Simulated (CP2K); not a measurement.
# Core excitations of nitrogen

Aim: the absorption lines of gas-phase nitrogen (N K edge), atom by atom, and how they depend on functional, basis and the core-level correction. Measured (x-ray absorption, literature calibration value, quoted in K-shell x-ray spectroscopy of atomic nitrogen, arxiv:1203.4250, 2012): N 1s → π*, v = 0 at 400.868 eV.

Program: CP2K 2026.2. Level of theory: linear-response TDDFT with core-valence separation, all-electron GAPW. Results are calculated unless marked as measured.

Report form: the programs' logs are mostly left out.

### Step 1. The starting structure

Bond lengths: N1–N2 1.460 Å.

### Step 2. Geometry

The start structure is a rough guess, built from the bonding pattern.

run.inp

```
&GLOBAL
  PROJECT mol
  RUN_TYPE GEO_OPT
  PRINT_LEVEL LOW
  PREFERRED_DIAG_LIBRARY SCALAPACK
&END GLOBAL
&MOTION
  &GEO_OPT
    OPTIMIZER BFGS
    MAX_ITER 60
    MAX_FORCE 6.0E-4
    MAX_DR 6.0E-3
    RMS_DR 3.0E-3
  &END GEO_OPT
&END MOTION
&FORCE_EVAL
  &DFT
    BASIS_SET_FILE_NAME BASIS_MOLOPT_UZH
    POTENTIAL_FILE_NAME POTENTIAL_UZH
    CHARGE 0
    &MGRID
      CUTOFF 320
      REL_CUTOFF 40
    &END MGRID
    &SCF
      EPS_SCF 1.0E-6
      MAX_SCF 60
    &END SCF
    &XC
      &XC_FUNCTIONAL PBE
      &END XC_FUNCTIONAL
    &END XC
  &END DFT
  &SUBSYS
    &CELL
      ABC 9 9 9
      PERIODIC XYZ
    &END CELL
    &TOPOLOGY
      &CENTER_COORDINATES
      &END CENTER_COORDINATES
    &END TOPOLOGY
    &COORD
      N     0.730000    0.000000    0.000000
      N    -0.730000    0.000000    0.000000
    &END COORD
    &KIND N
      BASIS_SET TZV2P-MOLOPT-PBE-GTH-q5
      POTENTIAL GTH-PBE-q5
    &END KIND
  &END SUBSYS
&END FORCE_EVAL
```

Run with:

```sh
> OMP_NUM_THREADS=2 cp2k.psmp -i run.inp -o run.out
```

Wall time 25 s (2 threads of Arm Neoverse V2, shared host); peak memory 0.49 GiB; 44 s of CPU time.

The optimisation converged. Bond lengths (Å): N1–N2 1.106.

### Step 3. N K edge, PBEh(45%), aug-cc-pVTZ

One atom of each bonding pattern is excited: N1 (bonded to N), counted 2 times.

run.inp

```
&GLOBAL
  PROJECT mol
  RUN_TYPE ENERGY
  PRINT_LEVEL LOW
  PREFERRED_DIAG_LIBRARY SCALAPACK
&END GLOBAL
&FORCE_EVAL
  &DFT
    BASIS_SET_FILE_NAME EMSL_BASIS_SETS
    POTENTIAL_FILE_NAME POTENTIAL
    AUTO_BASIS RI_XAS MEDIUM
    CHARGE 0
    &MGRID
      CUTOFF 300
      REL_CUTOFF 50
      NGRIDS 5
    &END MGRID
    &QS
      METHOD GAPW
    &END QS
    &POISSON
      PERIODIC NONE
      PSOLVER WAVELET
    &END POISSON
    &SCF
      SCF_GUESS ATOMIC
      EPS_SCF 1.0E-07
      MAX_SCF 60
    &END SCF
    &XC
      &XC_FUNCTIONAL
        &HYB_GGA_XC_PBEH
          _BETA 0.45
        &END HYB_GGA_XC_PBEH
      &END XC_FUNCTIONAL
      &HF
        FRACTION 0.45
        &MEMORY
          MAX_MEMORY 3600
        &END MEMORY
      &END HF
    &END XC
    &XAS_TDP
      &DONOR_STATES
        DEFINE_EXCITED BY_INDEX
        ATOM_LIST 1
        STATE_TYPES 1s
        N_SEARCH 2
        LOCALIZE
      &END DONOR_STATES
      TAMM_DANCOFF T
      N_EXCITED 30
      GRID N 150 200
      &KERNEL
        RI_REGION 3
        &XC_FUNCTIONAL
          &HYB_GGA_XC_PBEH
            _BETA 0.45
          &END HYB_GGA_XC_PBEH
        &END XC_FUNCTIONAL
        &EXACT_EXCHANGE
          FRACTION 0.45
        &END EXACT_EXCHANGE
      &END KERNEL
    &END XAS_TDP
    &LOCALIZE
    &END LOCALIZE
  &END DFT
  &SUBSYS
    &CELL
      ABC 10 10 10
      PERIODIC NONE
    &END CELL
    &TOPOLOGY
      &CENTER_COORDINATES
      &END CENTER_COORDINATES
    &END TOPOLOGY
    &COORD
      N     0.552905    0.000000    0.000000
      N    -0.552905   -0.000000   -0.000000
    &END COORD
    &KIND N
      BASIS_SET aug-cc-pVTZ
      POTENTIAL ALL
    &END KIND
  &END SUBSYS
&END FORCE_EVAL
```

Run time: 16 s. Hardware: 2 threads; peak memory 1.1 GiB.

92 basis functions. The leading line of an atom is its first one with 35 % of the strongest within 2.5 eV of its lowest line over the strength cut. The first lines with a strength over 0.0015, states within 0.01 eV together:

| atom | energy (eV) | states | strength, one atom |
| --- | --- | --- | --- |
| N1 (bonded to N), 2 alike | 395.77 | 2 | 0.1293 |
|  | 402.03 | 1 | 0.0041 |
|  | 402.87 | 2 | 0.0075 |
|  | 404.84 | 2 | 0.0051 |
|  | 411.29 | 1 | 0.0206 |
|  | 412.43 | 2 | 0.0283 |
|  | 413.67 | 2 | 0.0116 |

On this uncorrected scale the thresholds (GW2X ionisation energy less its shift, from the run below) lie at N1 403.2 eV; lines above them are discretised continuum.

Broadened with Gaussians of full width 0.5 eV, alike atoms added (oscillator strength per eV; rows of zeros left out):

| E (eV) | sum |
| --- | --- |
| 395.00 | 0.001 |
| 395.25 | 0.026 |
| 395.50 | 0.220 |
| 395.75 | 0.481 |
| 396.00 | 0.268 |
| 396.25 | 0.038 |
| 396.50 | 0.001 |
| 401.50 | 0.001 |
| 401.75 | 0.007 |
| 402.00 | 0.015 |
| 402.25 | 0.009 |
| 402.50 | 0.008 |
| 402.75 | 0.024 |
| 403.00 | 0.023 |
| 403.25 | 0.006 |
| 404.00 | 0.001 |
| 404.25 | 0.003 |
| 404.50 | 0.007 |
| 404.75 | 0.018 |
| 405.00 | 0.014 |
| 405.25 | 0.003 |
| 407.00 | 0.001 |
| 407.25 | 0.001 |

### Step 4. GW2X correction, N K edge

Changed: GW2X switched on. The orbitals of the earlier run with this functional and basis are copied in, so most of the SCF is skipped.

Changes to run.inp since step 3:

```diff
@@ -25,3 +25,3 @@
     &SCF
-      SCF_GUESS ATOMIC
+      SCF_GUESS RESTART
       EPS_SCF 1.0E-07
@@ -64,2 +64,4 @@
       &END KERNEL
+      &GW2X
+      &END GW2X
     &END XAS_TDP
```

The job ended after 7.2 s (2 threads; peak memory 1 GiB).

The closing ENERGY line (-108.978 Ha) differs from the SCF total energy (-109.439 Ha); it is printed after the GW2X step and isn't used here.

Against PBEh(45%) in aug-cc-pVTZ, the leading line moves by +5.29 eV, to 401.06 eV.

| atom | GW2X shift (eV) | core ionisation energy (eV) | leading line (eV) | term value (eV) |
| --- | --- | --- | --- | --- |
| N1 | 5.30 | 408.46 | 401.06 | 7.40 |

### Step 5. Another functional, N K edge

Changed: functional from PBEh(45%) to PBE.

Changes to run.inp since step 3:

```diff
@@ -31,12 +31,5 @@
       &XC_FUNCTIONAL
-        &HYB_GGA_XC_PBEH
-          _BETA 0.45
-        &END HYB_GGA_XC_PBEH
+        &PBE
+        &END PBE
       &END XC_FUNCTIONAL
-      &HF
-        FRACTION 0.45
-        &MEMORY
-          MAX_MEMORY 3600
-        &END MEMORY
-      &END HF
     &END XC
@@ -56,9 +49,5 @@
         &XC_FUNCTIONAL
-          &HYB_GGA_XC_PBEH
-            _BETA 0.45
-          &END HYB_GGA_XC_PBEH
+          &PBE
+          &END PBE
         &END XC_FUNCTIONAL
-        &EXACT_EXCHANGE
-          FRACTION 0.45
-        &END EXACT_EXCHANGE
       &END KERNEL
```

Wall time 11 s (2 threads); peak memory 0.82 GiB.

Against PBEh(45%) in aug-cc-pVTZ, the leading line moves by -13.97 eV, to 381.80 eV; the strength of N1's goes from 0.1293 to 0.0787. The next line of N1 over the strength cut lies 2.75 eV higher, against 6.26.

### Step 6. Another functional, N K edge

Changed: functional from PBEh(45%) to PBE0.

Changes to run.inp since step 3:

```diff
@@ -32,3 +32,2 @@
         &HYB_GGA_XC_PBEH
-          _BETA 0.45
         &END HYB_GGA_XC_PBEH
@@ -36,3 +35,3 @@
       &HF
-        FRACTION 0.45
+        FRACTION 0.25
         &MEMORY
@@ -57,3 +56,2 @@
           &HYB_GGA_XC_PBEH
-            _BETA 0.45
           &END HYB_GGA_XC_PBEH
@@ -61,3 +59,3 @@
         &EXACT_EXCHANGE
-          FRACTION 0.45
+          FRACTION 0.25
         &END EXACT_EXCHANGE
```

Run time: 14 s. Hardware: 2 threads; peak memory 1.1 GiB; 24 s of CPU time.

Against PBEh(45%) in aug-cc-pVTZ, the leading line moves by -6.10 eV, to 389.67 eV; the strength of N1's goes from 0.1293 to 0.1073. The next line of N1 over the strength cut lies 4.64 eV higher, against 6.26.

### Step 7. GW2X on another functional, N K edge

Changed: functional from PBEh(45%) to PBE0 and GW2X switched on. The orbitals of the earlier run with this functional and basis are copied in, so most of the SCF is skipped.

Changes to run.inp since step 3:

```diff
@@ -25,3 +25,3 @@
     &SCF
-      SCF_GUESS ATOMIC
+      SCF_GUESS RESTART
       EPS_SCF 1.0E-07
@@ -32,3 +32,2 @@
         &HYB_GGA_XC_PBEH
-          _BETA 0.45
         &END HYB_GGA_XC_PBEH
@@ -36,3 +35,3 @@
       &HF
-        FRACTION 0.45
+        FRACTION 0.25
         &MEMORY
@@ -57,3 +56,2 @@
           &HYB_GGA_XC_PBEH
-            _BETA 0.45
           &END HYB_GGA_XC_PBEH
@@ -61,5 +59,7 @@
         &EXACT_EXCHANGE
-          FRACTION 0.45
+          FRACTION 0.25
         &END EXACT_EXCHANGE
       &END KERNEL
+      &GW2X
+      &END GW2X
     &END XAS_TDP
```

Wall time 7 s (2 threads); peak memory 1 GiB; 11 s of CPU time.

The closing ENERGY line (-108.974 Ha) differs from the SCF total energy (-109.442 Ha); it is printed after the GW2X step and isn't used here.

Against PBEh(45%) in aug-cc-pVTZ, the leading line moves by +7.60 eV, to 403.37 eV. The next line of N1 over the strength cut lies 4.65 eV higher, against 6.26.

| atom | GW2X shift (eV) | core ionisation energy (eV) | leading line (eV) | term value (eV) |
| --- | --- | --- | --- | --- |
| N1 | 13.71 | 408.05 | 403.37 | 4.68 |

### Step 8. Another functional, N K edge

Changed: functional from PBEh(45%) to PBEh(60%).

Changes to run.inp since step 3:

```diff
@@ -32,3 +32,3 @@
         &HYB_GGA_XC_PBEH
-          _BETA 0.45
+          _BETA 0.60
         &END HYB_GGA_XC_PBEH
@@ -36,3 +36,3 @@
       &HF
-        FRACTION 0.45
+        FRACTION 0.6
         &MEMORY
@@ -57,3 +57,3 @@
           &HYB_GGA_XC_PBEH
-            _BETA 0.45
+            _BETA 0.60
           &END HYB_GGA_XC_PBEH
@@ -61,3 +61,3 @@
         &EXACT_EXCHANGE
-          FRACTION 0.45
+          FRACTION 0.6
         &END EXACT_EXCHANGE
```

The job ended after 14 s (2 threads; peak memory 1.1 GiB; 23 s of CPU time).

Against PBEh(45%) in aug-cc-pVTZ, the leading line moves by +4.47 eV, to 400.24 eV; the strength of N1's goes from 0.1293 to 0.1457. The next line of N1 over the strength cut lies 7.55 eV higher, against 6.26.

### Step 9. GW2X on another functional, N K edge

Changed: functional from PBEh(45%) to PBEh(60%) and GW2X switched on. The orbitals of the earlier run with this functional and basis are copied in, so most of the SCF is skipped.

Changes to run.inp since step 3:

```diff
@@ -25,3 +25,3 @@
     &SCF
-      SCF_GUESS ATOMIC
+      SCF_GUESS RESTART
       EPS_SCF 1.0E-07
@@ -32,3 +32,3 @@
         &HYB_GGA_XC_PBEH
-          _BETA 0.45
+          _BETA 0.60
         &END HYB_GGA_XC_PBEH
@@ -36,3 +36,3 @@
       &HF
-        FRACTION 0.45
+        FRACTION 0.6
         &MEMORY
@@ -57,3 +57,3 @@
           &HYB_GGA_XC_PBEH
-            _BETA 0.45
+            _BETA 0.60
           &END HYB_GGA_XC_PBEH
@@ -61,5 +61,7 @@
         &EXACT_EXCHANGE
-          FRACTION 0.45
+          FRACTION 0.6
         &END EXACT_EXCHANGE
       &END KERNEL
+      &GW2X
+      &END GW2X
     &END XAS_TDP
```

Elapsed: 6.8 s, on 2 threads; peak memory 1 GiB; 11 s of CPU time.

The closing ENERGY line (-108.980 Ha) differs from the SCF total energy (-109.437 Ha); it is printed after the GW2X step and isn't used here.

Against PBEh(45%) in aug-cc-pVTZ, the leading line moves by +3.45 eV, to 399.22 eV. The next line of N1 over the strength cut lies 7.54 eV higher, against 6.26.

| atom | GW2X shift (eV) | core ionisation energy (eV) | leading line (eV) | term value (eV) |
| --- | --- | --- | --- | --- |
| N1 | -1.03 | 408.75 | 399.22 | 9.53 |

### Step 10. Another basis, N K edge

Changed: basis from aug-cc-pVTZ to pc-1.

Changes to run.inp since step 3:

```diff
@@ -82,3 +82,3 @@
     &KIND N
-      BASIS_SET aug-cc-pVTZ
+      BASIS_SET pc-1
       POTENTIAL ALL
```

It took 8 s on 2 threads; peak memory 0.84 GiB; 12 s of CPU time.

Against PBEh(45%) in aug-cc-pVTZ, the leading line moves by -0.17 eV, to 395.60 eV. The next line of N1 over the strength cut lies 17.51 eV higher, against 6.26.

| atom | energy (eV) | states | strength, one atom |
| --- | --- | --- | --- |
| N1 (bonded to N), 2 alike | 395.60 | 2 | 0.1300 |
|  | 413.11 | 2 | 0.1270 |
|  | 413.55 | 1 | 0.0465 |
|  | 418.01 | 1 | 0.0648 |

### Step 11. Another basis, N K edge

Changed: basis from aug-cc-pVTZ to 6-311G**.

Changes to run.inp since step 3:

```diff
@@ -82,3 +82,3 @@
     &KIND N
-      BASIS_SET aug-cc-pVTZ
+      BASIS_SET 6-311G**
       POTENTIAL ALL
```

Run time: 7.7 s. Hardware: 2 threads; peak memory 0.84 GiB; 12 s of CPU time.

Against PBEh(45%) in aug-cc-pVTZ, the leading line moves by -0.04 eV, to 395.73 eV. The next line of N1 over the strength cut lies 14.21 eV higher, against 6.26.

| atom | energy (eV) | states | strength, one atom |
| --- | --- | --- | --- |
| N1 (bonded to N), 2 alike | 395.73 | 2 | 0.1293 |
|  | 409.94 | 1 | 0.0024 |
|  | 412.36 | 2 | 0.0723 |
|  | 413.06 | 1 | 0.0235 |

### Step 12. Scalar relativity, N K edge

Changed: relativity from none to ZORA.

Changes to run.inp since step 3:

```diff
@@ -29,2 +29,7 @@
     &END SCF
+    &RELATIVISTIC
+      METHOD ZORA
+      ZORA_TYPE MP
+      TRANSFORMATION ATOM
+    &END RELATIVISTIC
     &XC
```

Elapsed: 15 s, on 2 threads; peak memory 1.1 GiB; 25 s of CPU time.

Against PBEh(45%) in aug-cc-pVTZ, the leading line moves by +0.23 eV, to 396.00 eV. The next line of N1 over the strength cut lies 6.31 eV higher, against 6.26.

### Step 13. The N K edge level by level

| level | exact exchange (%) | N1 (eV) |
| --- | --- | --- |
| PBE | 0 | 381.80 |
| PBE0 | 25 | 389.67 |
| PBEh(45%) | 45 | 395.77 |
| PBEh(60%) | 60 | 400.24 |
| PBE0 + GW2X | 25 | 403.37 |
| PBEh(45%) + GW2X | 45 | 401.06 |
| PBEh(60%) + GW2X | 60 | 399.22 |

Leading lines.

### Step 14. Against the measurement, N K edge

Computed minus measured (eV); the lines are matched by atom and order, which is our assignment:

| level | N 1s → π*, v = 0, 400.868 eV |
| --- | --- |
| PBE | -19.07 |
| PBE0 | -11.20 |
| PBEh(45%) | -5.10 |
| PBEh(60%) | -0.63 |
| PBE0 + GW2X | +2.50 |
| PBEh(45%) + GW2X | +0.19 |
| PBEh(60%) + GW2X | -1.65 |
| PBEh(45%), pc-1 | -5.27 |
| PBEh(45%), 6-311G** | -5.14 |
| PBEh(45%), ZORA | -4.87 |

### Step 15. Outcome

| Item | Value |
| --- | --- |
| N 1s ionisation energy, PBEh(45%) + GW2X | N1 408.46 eV |
| N K edge, leading lines, PBEh(45%) + GW2X | N1 401.06 eV |

Against the measurement, PBEh(45%) + GW2X comes nearest (0.19 eV off). The measured value is the lowest vibrational level, the computed one vertical. One molecule doesn't rank the functionals. ZORA raises the N K line by 0.23 eV in this basis. With GW2X the ionisation energy of N1 follows the functional less (408.05, 408.46 and 408.75 eV) than the term value does (4.68, 7.40 and 9.53 eV). At the N K edge the leading line of N1 moves from 381.8 eV (PBE) to 400.2 eV (PBEh(60%)); with GW2X it lies at 403.4 eV (PBE0), 401.1 eV (PBEh(45%)) and 399.2 eV (PBEh(60%)). Lines are vertical, at one geometry, with no vibrational structure. GW2X ionisation energies and lines can be off by 1 to 2 eV either way, and a good line position may hide errors that cancel. These values hold no scalar relativity, about 0.2 eV for N 1s. Rydberg lines, and the discretised continuum above threshold, depend on the basis and the box.

[Logs are printed without paths, hosts, clocks, repeated set-up lines and the standing remarks that a program may print on its own settings, such as how far it seeks lower states.]

[Hosts, paths, dates, database ids (printed as entryN), source tags and the programs' standing remarks are cut or masked in the printed files.]
